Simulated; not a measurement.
# LuN (Fm-3m): converging a phonon calculation, part 3 of 3

How do the frequencies of LuN (Fm-3m) move with q mesh, k mesh and cutoff?

DFT PBEsol, scalar-relativistic, plane waves, PAW; PAW set soft_1.

So far, highest frequency on the path or at a solved wavevector (cm⁻¹): step 3 (the dispersion) 601; step 4 (q mesh 2×2×2) 586; step 9 (k-mesh 12×12×12, q mesh 2×2×2) 586; step 10 (q mesh 2×2×2) 586; step 11 (k-mesh 24×24×24, q mesh 2×2×2) 586. The relaxed cell has a = 4.702 Å (conventional setting).

**13. Another cutoff, cutoff 170 eV, q mesh 2×2×2**

The cutoff is set to 170 eV on a small fixed q mesh.

The input, input.yaml:

```yaml
crystal:
  lattice:
    - [0.0, 2.3508731303, 2.3508731303]
    - [2.3508731303, 0.0, 2.3508731303]
    - [2.3508731303, 2.3508731303, 0.0]
  atoms:
    - { symbol: Lu, position: [0.0, 0.0, 0.0] }
    - { symbol: "N", position: [0.5, 0.5, 0.5] }
kpoints:
  mp_grid: { grid: [16, 16, 16] }
hamiltonian:
  xc: pbesol
  pseudopotentials: { kind: paw, paw: { folder: soft_1 }, xc_functional: pbe }
scf:
  occupations: { method: methfessel_paxton, width: 0.2 }
output:
  eigenvalues: true
phonons:
  method: dfpt
  qmesh: [2, 2, 2]
  temperatures: { t_max: 1000, t_step: 50 }
  qpath:
    path:
      - [[0.0, 0.0, 0.0], [0.5, 0.0, 0.5], [0.625, 0.25, 0.625]]
      - [[0.375, 0.375, 0.75], [0.0, 0.0, 0.0], [0.5, 0.5, 0.5], [0.5, 0.25, 0.75], [0.5, 0.0, 0.5]]
    npoints: 10
basis:
  ecutwfc: 170
```

Launch:

```console
$ dft run input.yaml --threads 4 --pin off --max-ram 10240MiB --backend cpu --events-out ev --progress --plain --runs-dir out
```

Numbers of over 12 decimals in the logs are rounded to 6 here.

Log:

```text
Warning: basis.ecutwfc = 170 eV is below the records' recommended 420 eV, and the density's cutoff is lower with it unless basis.ecutrho_ratio is high enough to keep the records' density cutoff: compare with a run at a higher cutoff
[...]
Crystal: 2 atoms, lattice volume = 25.985 Å³
Basis set: ecut = 170 eV, 137 PW (Γ), exchange–correlation on 30×30×30 points (8 copies of the dense FFT grid, shifted against one another)
Bands: 19, of which v1, the nominal top of the filled ones, is band 15 counted from 1 (14 counted from 0)
Symmetry: 48 space group operations
k-points: 145 of 4096
[...]
SCF iter   1: F=—  HF=-14978.262239 eV  |F-HF|=—  |Δ(HF+E_count)|=         —  Δρ=1.69e-1  dr2=3.14e0  ethr=3.10e-3  ⟨swp⟩=3.3  Hψ=9781  notcnv=0
[...]
SCF iter  11: F=-14970.384724 eV  HF=-14970.384724 eV  |F-HF|=3.64e-12  |Δ(HF+E_count)|=  1.46e-11  S|Δr|=    0.00e0  Δρ=3.69e-8  dr2=1.50e-13  ethr=1.00e-12  ⟨swp⟩=4.3  Hψ=8883  notcnv=0
SCF 1 converged in 11 iterations: F = -14970.384724 eV  dr2 = 1.50e-13
[...]
SCF iter   2: F=-14970.384724 eV  HF=-14970.384724 eV  |F-HF|=1.82e-12  |Δ(HF+E_count)|=  2.22e-10  S|Δr|=    0.00e0  Δρ=7.70e-8  dr2=2.08e-12  ethr=1.00e-12  ⟨swp⟩=3.6  Hψ=7143  notcnv=0
SCF 2 converged in 2 iterations: F = -14970.384724 eV  dr2 = 2.08e-12
[...]
SCF converged after 11 iterations
[...]
Free energy (F): -14970.384724 eV
[...]
Internal energy: -14970.385154 eV  (E = F + TS)
E sigma→0 (E₀):  -14970.384831 eV
Entropy (-TS):   0.000430 eV (0.215 meV/atom)
Fermi energy:    17.044139 eV
[...]
--- Band table (eV; the first three rows and the last of 145) ---
  k-point 0: bands = [... 11 lower, 2.9414, 16.8522, 16.8522, 16.8522, 20.0729, 20.1932, 20.1932, 20.1932]
  k-point 1: bands = [... 11 lower, 3.0775, 16.6713, 16.6713, 16.9225, 20.2493, 20.3225, 20.3225, 20.5149]
  k-point 2: bands = [... 11 lower, 3.2671, 16.0016, 16.5212, 16.5212, 20.2937, 20.7007, 20.7007, 21.5075]
  k-point 144: bands = [... 11 lower, 3.7883, 14.3991, 15.0409, 15.0409, 21.9154, 21.9154, 25.2359, 26.2190]
[...]
ASR residual: 3.492e-3 → 0.000e0 eV/Å²; symmetrization residual: 1.148e-6 eV/Å²
  ASR residual per site (eV/Å²): 3.22e-3 3.49e-3
  Γ frequencies (cm⁻¹): 0.00 0.00 0.00 169.93 169.93 169.93
--- Phonons (arbitrary-q DFPT): 3 irreducible q on the 2×2×2 mesh ---
[...]
interpolated dispersion: 62 rows × 6 modes
[...]
```

It took 33 s on 4 threads of Arm Neoverse V2, shared host; peak memory 1.3 GiB.

The run finished; it serves as a test, and its numbers are not taken as the result.

**14. Another cutoff, cutoff 230 eV, q mesh 2×2×2**

The cutoff is set to 230 eV on a small fixed q mesh.

Edit input.yaml of step 13 so:

```diff
@@ -27,2 +27,2 @@
 basis:
-  ecutwfc: 170
+  ecutwfc: 230
```

Log:

```text
[...]
Crystal: 2 atoms, lattice volume = 25.985 Å³
Basis set: ecut = 230 eV, 181 PW (Γ), exchange–correlation on 36×36×36 points (8 copies of the dense FFT grid, shifted against one another)
Bands: 19, of which v1, the nominal top of the filled ones, is band 15 counted from 1 (14 counted from 0)
Symmetry: 48 space group operations
k-points: 145 of 4096
[...]
SCF iter   1: F=—  HF=-14991.814712 eV  |F-HF|=—  |Δ(HF+E_count)|=         —  Δρ=6.37e-2  dr2=3.98e-1  ethr=3.10e-3  ⟨swp⟩=3.6  Hψ=9795  notcnv=0
[...]
SCF iter   9: F=-14991.075419 eV  HF=-14991.075419 eV  |F-HF|=1.82e-12  |Δ(HF+E_count)|=  1.55e-10  S|Δr|=    0.00e0  Δρ=6.78e-8  dr2=9.51e-13  ethr=1.00e-12  ⟨swp⟩=3.7  Hψ=11921  notcnv=0
SCF 1 converged in 9 iterations: F = -14991.075419 eV  dr2 = 9.51e-13
[...]
SCF iter   2: F=-14991.075419 eV  HF=-14991.075419 eV  |F-HF|=7.28e-12  |Δ(HF+E_count)|=  5.17e-10  S|Δr|=    0.00e0  Δρ=8.56e-8  dr2=2.10e-12  ethr=1.00e-12  ⟨swp⟩=3.8  Hψ=7413  notcnv=0
SCF 2 converged in 2 iterations: F = -14991.075419 eV  dr2 = 2.10e-12
[...]
SCF converged after 9 iterations
[...]
Free energy (F): -14991.075419 eV
[...]
Internal energy: -14991.075619 eV  (E = F + TS)
E sigma→0 (E₀):  -14991.075469 eV
Entropy (-TS):   0.000200 eV (0.100 meV/atom)
Fermi energy:    17.193372 eV
[...]
--- Band table (eV; the first three rows and the last of 145) ---
  k-point 0: bands = [... 11 lower, 11.6967, 17.3007, 17.3007, 17.3007, 20.3784, 20.3784, 20.3784, 20.6547]
  k-point 1: bands = [... 11 lower, 11.6972, 16.9123, 17.1128, 17.1128, 20.4239, 20.5064, 20.5064, 21.0068]
  k-point 2: bands = [... 11 lower, 11.6763, 15.9492, 16.6287, 16.6287, 20.4920, 20.8401, 20.8401, 21.8022]
  k-point 144: bands = [... 11 lower, 11.5761, 14.4001, 14.8333, 14.8333, 21.4425, 21.4425, 25.5598, 26.2191]
[...]
ASR residual: 7.509e-5 → 0.000e0 eV/Å²; symmetrization residual: 9.380e-7 eV/Å²
  ASR residual per site (eV/Å²): 7.51e-5 7.99e-7
  Γ frequencies (cm⁻¹): 0.00 0.00 0.00 188.93 188.93 188.93
--- Phonons (arbitrary-q DFPT): 3 irreducible q on the 2×2×2 mesh ---
[...]
interpolated dispersion: 62 rows × 6 modes
[...]
```

The job ended after 34 s (4 threads; peak memory 1.2 GiB).

The run finished; it serves as a test, and its numbers are not taken as the result.

**15. Another cutoff, cutoff 290 eV, q mesh 2×2×2**

The cutoff is set to 290 eV on a small fixed q mesh.

Edit input.yaml of step 14 so:

```diff
@@ -27,2 +27,2 @@
 basis:
-  ecutwfc: 230
+  ecutwfc: 290
```

Log:

```text
[...]
Crystal: 2 atoms, lattice volume = 25.985 Å³
Basis set: ecut = 290 eV, 283 PW (Γ), exchange–correlation on 40×40×40 points (8 copies of the dense FFT grid, shifted against one another)
Bands: 19, of which v1, the nominal top of the filled ones, is band 15 counted from 1 (14 counted from 0)
Symmetry: 48 space group operations
k-points: 145 of 4096
[...]
SCF iter   1: F=—  HF=-14994.174803 eV  |F-HF|=—  |Δ(HF+E_count)|=         —  Δρ=5.14e-2  dr2=4.51e-1  ethr=3.10e-3  ⟨swp⟩=4.3  Hψ=10945  notcnv=0
[...]
SCF iter  10: F=-14994.084198 eV  HF=-14994.084198 eV  |F-HF|=0.00e0  |Δ(HF+E_count)|=  1.82e-11  S|Δr|=    0.00e0  Δρ=2.09e-8  dr2=6.28e-14  ethr=1.00e-12  ⟨swp⟩=6.2  Hψ=13428  notcnv=0
SCF 1 converged in 10 iterations: F = -14994.084198 eV  dr2 = 6.28e-14
[...]
SCF iter   2: F=-14994.084198 eV  HF=-14994.084198 eV  |F-HF|=3.64e-12  |Δ(HF+E_count)|=   4.74e-7  S|Δr|=    0.00e0  Δρ=8.07e-8  dr2=1.27e-12  ethr=1.00e-12  ⟨swp⟩=6.8  Hψ=12299  notcnv=0
SCF 2 converged in 2 iterations: F = -14994.084198 eV  dr2 = 1.27e-12
[...]
SCF converged after 10 iterations
[...]
Free energy (F): -14994.084198 eV
[...]
Internal energy: -14994.084531 eV  (E = F + TS)
E sigma→0 (E₀):  -14994.084281 eV
Entropy (-TS):   0.000333 eV (0.167 meV/atom)
Fermi energy:    17.224688 eV
[...]
--- Band table (eV; the first three rows and the last of 145) ---
  k-point 0: bands = [... 11 lower, 14.0160, 17.3360, 17.3360, 17.3360, 20.4001, 20.4001, 20.4001, 20.8464]
  k-point 1: bands = [... 11 lower, 14.0152, 16.9840, 17.1511, 17.1511, 20.4503, 20.5237, 20.5237, 21.1603]
  k-point 2: bands = [... 11 lower, 14.0144, 16.2175, 16.7012, 16.7012, 20.5326, 20.8628, 20.8628, 21.9182]
  k-point 144: bands = [... 11 lower, 14.0104, 14.7902, 14.9613, 14.9613, 21.5062, 21.5062, 25.6751, 26.2955]
[...]
ASR residual: 1.983e-5 → 0.000e0 eV/Å²; symmetrization residual: 1.620e-6 eV/Å²
  ASR residual per site (eV/Å²): 1.98e-5 2.72e-6
  Γ frequencies (cm⁻¹): 0.00 0.00 0.00 237.08 237.08 237.08
--- Phonons (arbitrary-q DFPT): 3 irreducible q on the 2×2×2 mesh ---
[...]
interpolated dispersion: 62 rows × 6 modes
[...]
```

Run time: 40 s. Hardware: 4 threads; peak memory 1.3 GiB.

The run finished; it serves as a test, and its numbers are not taken as the result.

**16. Another cutoff, cutoff 360 eV, q mesh 2×2×2**

The cutoff is set to 360 eV on a small fixed q mesh.

Edit input.yaml of step 15 so:

```diff
@@ -27,2 +27,2 @@
 basis:
-  ecutwfc: 290
+  ecutwfc: 360
```

Log:

```text
[...]
Crystal: 2 atoms, lattice volume = 25.985 Å³
Basis set: ecut = 360 eV, 411 PW (Γ), exchange–correlation on 48×48×48 points (8 copies of the dense FFT grid, shifted against one another)
Bands: 19, of which v1, the nominal top of the filled ones, is band 15 counted from 1 (14 counted from 0)
Symmetry: 48 space group operations
k-points: 145 of 4096
[...]
k-point 144: bands = [... 11 lower, 14.1321, 14.8209, 14.9642, 14.9642, 21.4858, 21.4858, 25.6910, 26.2933]
[...]
ASR residual: 1.337e-5 → 0.000e0 eV/Å²; symmetrization residual: 1.968e-6 eV/Å²
  ASR residual per site (eV/Å²): 2.50e-6 1.34e-5
  Γ frequencies (cm⁻¹): 0.00 0.00 0.00 231.71 231.71 231.71
--- Phonons (arbitrary-q DFPT): 3 irreducible q on the 2×2×2 mesh ---
[...]
interpolated dispersion: 62 rows × 6 modes
[...]
[key lines of the parts left out:]
SCF converged after 12 iterations
Free energy (F): -14994.406033 eV
Fermi energy:    17.221957 eV
```

Run time: 56 s. Hardware: 4 threads; peak memory 1.5 GiB; 3.6 min of CPU time.

The highest optical mode at the zone centre (no LO-TO term) is 231.7 cm⁻¹, -3.6 cm⁻¹ against the base run.

**17. Another cutoff, cutoff 550 eV, q mesh 2×2×2**

The cutoff is set to 550 eV on a small fixed q mesh.

Edit input.yaml of step 16 so:

```diff
@@ -27,2 +27,2 @@
 basis:
-  ecutwfc: 360
+  ecutwfc: 550
```

Log:

```text
[...]
Crystal: 2 atoms, lattice volume = 25.985 Å³
Basis set: ecut = 550 eV, 749 PW (Γ), exchange–correlation on 54×54×54 points (8 copies of the dense FFT grid, shifted against one another)
Bands: 19, of which v1, the nominal top of the filled ones, is band 15 counted from 1 (14 counted from 0)
Symmetry: 48 space group operations
k-points: 145 of 4096
[...]
k-point 144: bands = [... 11 lower, 14.1247, 14.8169, 14.9603, 14.9603, 21.4804, 21.4804, 25.6940, 26.2945]
[...]
ASR residual: 1.735e-4 → 0.000e0 eV/Å²; symmetrization residual: 9.907e-7 eV/Å²
  ASR residual per site (eV/Å²): 1.74e-4 2.30e-6
  Γ frequencies (cm⁻¹): 0.00 0.00 0.00 234.16 234.16 234.16
--- Phonons (arbitrary-q DFPT): 3 irreducible q on the 2×2×2 mesh ---
[...]
interpolated dispersion: 62 rows × 6 modes
[...]
[key lines of the parts left out:]
SCF converged after 12 iterations
Free energy (F): -14994.448246 eV
Fermi energy:    17.217730 eV
```

The job ended after 94 s (4 threads; peak memory 2.1 GiB).

Frequencies (cm⁻¹) solved at each irreducible wavevector; negative means imaginary. Frequencies by wavevector, by row:

```tsv
q in reciprocal lattice units	star	mode 1	mode 2	mode 3	mode 4	mode 5	mode 6
0 0 0	1	0	0	0	234.2	234.2	234.2
0 0 -0.5	4	106.8	106.8	225.4	428.6	428.6	585.8
0 -0.5 -0.5	3	125.9	125.9	179.4	321.7	321.7	484
```

The highest optical mode at the zone centre (no LO-TO term) is 234.2 cm⁻¹, -1.1 cm⁻¹ against the base run.

**18. The ladder**

Times are for 4 threads of Arm Neoverse V2, shared host. The runs compared:

```tsv
no.	run	sum-rule residual before enforcement (eV/Å²)	zero point energy (eV/cell)	highest frequency on the path or at a solved wavevector (cm⁻¹)	mean frequency (cm⁻¹)	Debye temperature (second moment) (K)	time	memory (GiB)
1	dispersion	6.52e-5	0.1082	600.8	290.9	620	7.1 min	5.2
2	q series	6.52e-5	0.1039	586.3	279.3	589	60 s	1.7
3	q series	6.30e-5	0.1072	645.3	288.3	615	4.4 min	4.0
4	cut series	1.34e-5	0.1033	583.5	277.8	586	56 s	1.5
5	cut series	1.74e-4	0.1037	585.8	278.9	588	94 s	2.1
```

The runs together. The phonon density of states by wavenumber; read off at these points; values in 1/cm⁻¹/cell:

```tsv
wavenumber (cm⁻¹)	dispersion	q series (2)	q series (3)	cut series (4)	cut series (5)
25.0	2.4e-4	2.1e-4	4.5e-4	2.1e-4	2.1e-4
50.0	0.00152	0.00133	0.00212	0.00134	0.00133
75.0	0.00598	0.00573	0.00615	0.00583	0.00579
100.0	0.0203	0.0221	0.0184	0.0226	0.0223
125.0	0.0417	0.0380	0.0460	0.0374	0.0378
150.0	0.0181	0.0186	0.0163	0.0185	0.0185
175.0	0.0264	0.0274	0.0241	0.0280	0.0276
200.0	0.0120	0.0116	0.0126	0.0114	0.0116
225.0	0.00104	0.00134	0.00387	0.00123	0.00131
250.0	3.0e-4	5.8e-4	6.4e-4	6.6e-4	6.1e-4
275.0	7.4e-4	0.00124	0.00136	0.00133	0.00127
300.0	0.00144	0.00208	0.00236	0.00219	0.00212
325.0	0.00553	0.00426	0.00442	0.00521	0.00451
350.0	0.00853	0.0142	0.00995	0.0149	0.0145
375.0	0.0109	0.0240	0.0119	0.0254	0.0245
400.0	0.0151	0.0154	0.0153	0.0148	0.0152
425.0	0.0291	0.0139	0.0282	0.0145	0.0141
437.5	0.0320	0.0146	0.0338	0.0142	0.0144
450.0	0.00908	0.0113	0.00447	0.00994	0.0109
475.0	0.00411	0.00774	0.00420	0.00966	0.00806
500.0	0.00593	0.0119	0.00613	0.0110	0.0117
525.0	0.00791	0.00540	0.00893	0.00507	0.00532
550.0	0.0129	0.00319	0.00813	0.00298	0.00314
575.0	0.00742	0.00144	0.00546	0.00120	0.00139
600.0	6.8e-4	-	0.00296	-	-
```

The runs together, line C_V. Table of C_V by temperature; values in J/mol-atom/K:

```tsv
temperature (K)	dispersion	q series (2)	q series (3)	cut series (4)	cut series (5)
0	0	0	0	0	0
50	4.25	4.25	4.31	4.27	4.26
100	10.1	10.3	10.2	10.3	10.3
150	14.2	14.6	14.3	14.7	14.6
200	17.2	17.6	17.3	17.7	17.6
250	19.3	19.6	19.3	19.7	19.6
300	20.7	21.0	20.7	21.0	21.0
350	21.6	21.9	21.7	21.9	21.9
400	22.3	22.5	22.3	22.5	22.5
450	22.8	23.0	22.8	23.0	23.0
500	23.2	23.3	23.2	23.3	23.3
550	23.5	23.6	23.5	23.6	23.6
600	23.7	23.8	23.7	23.8	23.8
650	23.9	24.0	23.9	24.0	24.0
700	24.0	24.1	24.0	24.1	24.1
750	24.1	24.2	24.1	24.2	24.2
800	24.2	24.3	24.2	24.3	24.3
850	24.3	24.4	24.3	24.4	24.4
900	24.4	24.4	24.4	24.4	24.4
950	24.4	24.5	24.4	24.5	24.5
1000	24.5	24.5	24.5	24.5	24.5
```

**19. Outcome**

| Property | Result |
| --- | --- |
| mean frequency, q mesh 2×2×2 | 279 cm⁻¹ |
| mean frequency, q mesh 3×3×3 | 288 cm⁻¹ |
| highest optical mode at the zone centre (no LO-TO term), k-mesh 6×6×6 | 246 cm⁻¹ |
| highest optical mode at the zone centre (no LO-TO term), k-mesh 8×8×8 | 230 cm⁻¹ |
| highest optical mode at the zone centre (no LO-TO term), k-mesh 12×12×12 | 242 cm⁻¹ |
| highest optical mode at the zone centre (no LO-TO term), k-mesh 16×16×16 | 235 cm⁻¹ |
| highest optical mode at the zone centre (no LO-TO term), k-mesh 24×24×24 | 232 cm⁻¹ |
| highest optical mode at the zone centre (no LO-TO term), cutoff 170 eV | 170 cm⁻¹ |
| highest optical mode at the zone centre (no LO-TO term), cutoff 230 eV | 189 cm⁻¹ |
| highest optical mode at the zone centre (no LO-TO term), cutoff 290 eV | 237 cm⁻¹ |
| highest optical mode at the zone centre (no LO-TO term), cutoff 360 eV | 232 cm⁻¹ |
| highest optical mode at the zone centre (no LO-TO term), cutoff 550 eV | 234 cm⁻¹ |

In words: Over the whole q mesh series, coarse runs included, the mean frequency runs from 279.3 to 290.9 cm⁻¹; from 3×3×3 on it stays within 2.6 cm⁻¹ of the finest run (4×4×4), against a tolerance of 2.9. The k mesh changes along this series too, so part of the change is its. Over the whole k mesh series, coarse runs included, the lowest mode on the q mesh (acoustic modes at Γ apart) runs from 107.0 to 107.8 cm⁻¹; from 16×16×16 on all solved modes stay within 4.9 cm⁻¹ of the finest run (24×24×24), against a tolerance of 5.9. Over the whole cutoff series, coarse runs included, the lowest mode on the q mesh (acoustic modes at Γ apart) runs from 74.0 to 109.0 cm⁻¹; from 360 eV on all solved modes stay within 2.4 cm⁻¹ of the finest run (550 eV), against a tolerance of 5.9. All runs share the cell relaxed at the base settings, which is not exactly at rest under another k mesh or cutoff. With no gap, or one that is small against the smearing, the frequencies hang on the k mesh and the smearing, most of all near Kohn anomalies. Spin-orbit coupling is left out, which can matter for the heavy elements here. The PAW files were made for PBE and serve the other functionals too. A phonon run warned that its eigensolver left some bands unconverged in a pass. These are harmonic frequencies at zero temperature: anharmonic shifts, linewidths and thermal expansion are left out.

[Logs are printed without paths, hosts, clocks, repeated set-up lines and the standing remarks that a program may print on its own settings, such as how far it seeks lower states.]

[Hosts, paths, dates, database ids (printed as entryN), source tags and the programs' standing remarks are cut or masked in the printed files.]
